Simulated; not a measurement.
## Cost against accuracy in the optics of SnBr2 (model structure)

Aim: to see which settings the spectrum of SnBr2 (model structure) depends on, and what each costs. The cell was made here by substitution or stacking, whether or not such a phase is known.

Method: DFT, PBE, plane-wave PAW, default files, scalar-relativistic, independent-particle optical response without local fields.

Most raw output is cut from this account.

## (1) Starting point

The cell holds 3 atoms: 1 Sn and 2 Br. Its edges and angles: a = 3.458 Å, b = 3.458 Å, c = 29.985 Å, α = 90.0°, β = 90.0°, γ = 120.0°. All Ti replaced by Sn in a single layer of TiBr2. Vacuum lies along c. The height across the vacuum is the one that the program set for its solve, not the one typed.

## (2) Relaxation

Spectra hang on bond lengths, so the cell is first brought to its minimum.

This step: DFT, PBE, plane-wave PAW, default files, scalar-relativistic, relaxation.

input.yaml reads:

```yaml
crystal:
  lattice:
    - [3.45752975, 0.0, 0.0]
    - [-1.72876488, 2.9943086, 0.0]
    - [0.0, 0.0, 19.246]
  atoms:
    - { symbol: Sn, position: [0.33333333, 0.66666667, 0.5] }
    - { symbol: Br, position: [0.0, 0.0, 0.58034465] }
    - { symbol: Br, position: [0.66666667, 0.33333333, 0.41965535] }
  periodic: [true, true, false]
kpoints:
  mp_grid: { grid: [9, 9, 1] }
scf:
  occupations: { method: fermi_dirac, width: 0.05 }
hamiltonian:
  xc: pbe
  pseudopotentials: { kind: paw }
output:
  forces: true
  stress: true
relax:
  f_tol: 0.02
  max_steps: 50
  cell: {}
```

Started as:

```bash
$ dft run input.yaml --threads 4 --pin off --max-ram 8192MiB --backend cpu --events-out ev --progress --plain --runs-dir out
```

Wall time 12 s (4 threads of Intel Xeon 6975P-C (Granite Rapids), shared host); peak memory 0.76 GiB; 38 s of CPU time.

With the open boundary the program solves in a cell lengthened to 30.0 Å along the normal; volumes below are of that cell.

The steps of the relaxation:

| step | energy less that of the first step (eV) | largest force component (eV/Å) | volume (Å³) |
| --- | --- | --- | --- |
| 1 | 0.0000 | 6.1747 | 310.43 |
| 2 | -2.3970 | 3.4250 | 320.46 |
| 3 | -3.9442 | 0.9821 | 351.52 |
| 4 | -4.3915 | 0.3125 | 384.52 |
| 5 | -4.6112 | 0.0173 | 418.94 |
| 6 | -4.6923 | 0.0782 | 454.86 |
| 7 | -4.6943 | 0.0472 | 459.94 |
| 8 | -4.6949 | 0.0006 | 459.80 |
| 9* | -4.7642 | 0.0015 | 459.80 |
| 10 | -4.7912 | 0.0076 | 477.66 |
| 11 | -4.8026 | 0.0134 | 497.11 |
| 12* | -4.8033 | 0.0136 | 497.11 |

Relaxation steps marked * repeat the geometry before them on a plane-wave basis chosen anew for their cell, so energy and pressure can jump there.

The run keeps the 12 symmetry operations that it works with, so distortions that break them were not tested.

| cell as run | before | after | change |
| --- | --- | --- | --- |
| a (Å) | 3.458 | 4.375 | +26.5 % |
| b (Å) | 3.458 | 4.375 | +26.5 % |

The atoms that moved most (Å, along periodic axes as changes of fractional coordinates times the final cell, across vacuum about the mean position):

| atom | dx | dy | dz | length |
| --- | --- | --- | --- | --- |
| Br2 | 0.000 | 0.000 | 0.128 | 0.128 |
| Br3 | 0.000 | 0.000 | -0.128 | 0.128 |

The relaxed structure:

```xyz
3
Lattice="4.3753 0.0000 0.0000 -2.1876 3.7891 0.0000 0.0000 0.0000 29.9853" Properties=species:S:1:pos:R:3
Sn    0.0000    2.5261    9.6230
Br    0.0000    0.0000   11.2969
Br    2.1876    1.2630    7.9491
```

The relaxation ends with a largest force component of 0.014 eV/Å.

## (3) Spectrum

The spectrum is a sum over vertical transitions between filled and empty bands at the fixed density, so many empty bands are needed.

This step: DFT, PBE, plane-wave PAW, default files, scalar-relativistic, independent-particle optical response without local fields.

input.yaml reads:

```yaml
crystal:
  lattice:
    - [4.3752771818, 3.7e-09, 0.0]
    - [-2.187638594, 3.7891011862, 0.0]
    - [0.0, 0.0, 18.35]
  atoms:
    - { symbol: Sn, position: [0.3333333333, 0.6666666667, 0.5] }
    - { symbol: Br, position: [0.0, 0.0, 0.591221346] }
    - { symbol: Br, position: [0.6666666667, 0.3333333333, 0.408778654] }
kpoints:
  mp_grid: { grid: [7, 7, 1] }
scf:
  occupations: { method: fixed }
hamiltonian:
  xc: pbe
  pseudopotentials: { kind: paw }
output:
  optics:
    e_range: [0, 15]
    de: 0.05
    sigma: 0.1
    nscf_kmesh: { grid: [12, 12, 1] }
    bands: { spectra_wanted_up_to: 15 }
```

It took 12 s on 4 threads; peak memory 1.3 GiB.

This step gave:

```
static polarisability along x                         : 2.606 Å
onset (0.5 % absorbance, or the direct gap if higher) : 2.909 eV
strongest absorbance peak                             : 4.498 eV
peak absorbance                                       : 21.41 %
least direct gap on the mesh                          : 2.711 eV
bands summed                                          : 69
spectra valid up to                                   : 20.46 eV
program's estimate of the k-sum error in Im epsilon   : 0.11 %
electrons in the f-sum                                : 18.93
```

Table of absorbance of the free sheet, E ∥ x or y by photon energy; read off at these points:

photon energy (eV), absorbance of the free sheet, E ∥ x or y (%) and a bar:
```
    2.500        0.0 
    2.750        0.0 
    3.000        1.3 ##
    3.250        2.6 ####
    3.500        4.2 ######
    3.750       11.2 ################
    4.000       15.2 #####################
    4.250       16.9 ########################
    4.500       21.4 ##############################
    4.750       11.8 ################
    5.000       10.4 ###############
    5.250        9.6 #############
    5.500       12.1 #################
    5.600       12.6 ##################
    5.750       10.9 ###############
    6.000        8.7 ############
    6.250        1.8 ###
    6.500        1.6 ##
    6.750        3.5 #####
    6.850        4.7 #######
    7.000        4.1 ######
    7.250        4.2 ######
    7.500        2.4 ###
    7.750        2.6 ####
    8.000        3.8 #####
    8.250        3.3 #####
    8.500        6.3 #########
    8.700       12.3 #################
    8.750       11.9 #################
    9.000       11.4 ################
    9.250        9.8 ##############
    9.500       10.3 ##############
    9.750        8.6 ############
   10.000        7.4 ##########
   10.250        6.8 ##########
   10.500        6.3 #########
   10.750        5.3 #######
   11.000        5.2 #######
   11.250        4.9 #######
   11.500        5.8 ########
   11.750        5.3 #######
   12.000        5.7 ########
   12.250        6.3 #########
   12.500        4.6 ######
   12.750        3.7 #####
   13.000        4.9 #######
   13.250        4.6 ######
   13.450        5.4 ########
   13.500        5.3 #######
   13.750        3.8 #####
   14.000        4.1 ######
   14.250        4.1 ######
   14.500        3.2 ####
   14.750        3.0 ####
   15.000        3.8 #####
```

The most distinct maxima of the absorbance of the free sheet, E ∥ x or y lie at 4.50, 5.60 and 8.70 eV, the highest at 4.5 eV. 

## (4) Line width, 0.3 eV

The broadening is typed; it stands in for lifetimes and for the finite mesh, and it sets peak heights.

Changes to input.yaml since step 3:

```diff
@@ -20,3 +20,3 @@
     de: 0.05
-    sigma: 0.1
+    sigma: 0.3
     nscf_kmesh: { grid: [12, 12, 1] }
```

Elapsed: 12 s, on 4 threads; peak memory 1.2 GiB.

Read-outs, printed or worked out from the files:

```
static polarisability along x                         : 2.610 Å
onset (0.5 % absorbance, or the direct gap if higher) : 2.807 eV
strongest absorbance peak                             : 4.403 eV
peak absorbance                                       : 18.28 %
bands summed                                          : 73
spectra valid up to                                   : 20.57 eV
program's estimate of the k-sum error in Im epsilon   : 0.72 %
electrons in the f-sum                                : 19.29
```

The runs together. Table of absorbance of the free sheet by photon energy; read off at these points:

| photon energy (eV) | base run (%) | line width, 0.3 eV (%) |
| --- | --- | --- |
| 2.00 | 0 | 0 |
| 2.50 | 0 | 0.0323 |
| 3.00 | 1.35 | 1.33 |
| 3.50 | 4.17 | 5.90 |
| 4.00 | 15.2 | 14.4 |
| 4.40 | 19.7 | 18.3 |
| 4.50 | 21.4 | 17.9 |
| 5.00 | 10.4 | 11.1 |
| 5.50 | 12.1 | 11.3 |
| 5.60 | 12.6 | 11.3 |
| 6.00 | 8.72 | 7.58 |
| 6.50 | 1.58 | 2.23 |
| 6.85 | 4.66 | 3.62 |
| 7.00 | 4.11 | 3.98 |
| 7.50 | 2.35 | 2.87 |
| 8.00 | 3.83 | 3.50 |
| 8.50 | 6.33 | 7.21 |
| 8.70 | 12.3 | 9.66 |
| 9.00 | 11.4 | 10.6 |
| 9.50 | 10.3 | 9.69 |
| 10.00 | 7.45 | 7.60 |
| 10.50 | 6.27 | 6.25 |
| 11.00 | 5.22 | 5.20 |
| 11.50 | 5.80 | 5.50 |
| 12.00 | 5.66 | 5.71 |
| 12.50 | 4.58 | 4.78 |
| 13.00 | 4.86 | 4.42 |
| 13.50 | 5.27 | 4.71 |
| 14.00 | 4.09 | 4.15 |
| 14.50 | 3.20 | 3.44 |
| 15.00 | 3.83 | 3.72 |

The static polarisability stays at 2.61 Å, the least direct gap stays at 2.71 eV, the onset goes from 2.91 to 2.81 eV and the strongest peak goes from 4.50 to 4.40 eV, at about the same cost.

## (5) Outcome

```json
{
  "static polarisability along x": "2.61 Å",
  "onset (0.5 % absorbance, or the direct gap if higher)": "2.91 eV",
  "strongest absorbance peak": "4.50 eV",
  "peak absorbance": "21.4 %"
}
```

What this shows: The static polarisability changes by under 1 % in “line width, 0.3 eV”. In the base run the highest peak of the absorbance is 21.4 % of normally incident light, at 4.50 eV (E ∥ x, up to 15 eV). Excitons and phonon-assisted transitions are missing, and so are local fields; PBE gaps are as a rule too small, which pulls the onset down and the polarisability up. In the base run ε includes the program's bounded estimate of what the bands above those summed add. Spin-orbit coupling is left out although heavy atoms are present. In the base run the cell is 18.4 Å high, and the in-plane polarisability is (ε − 1) times that height over 4π; a run in another cell uses its own height.

[Logs are printed without paths, hosts, clocks, repeated set-up lines and the standing remarks that a program may print on its own settings, such as how far it seeks lower states.]

[Hosts, paths, dates, database ids (printed as entryN), source tags and the programs' standing remarks are cut or masked in the printed files.]
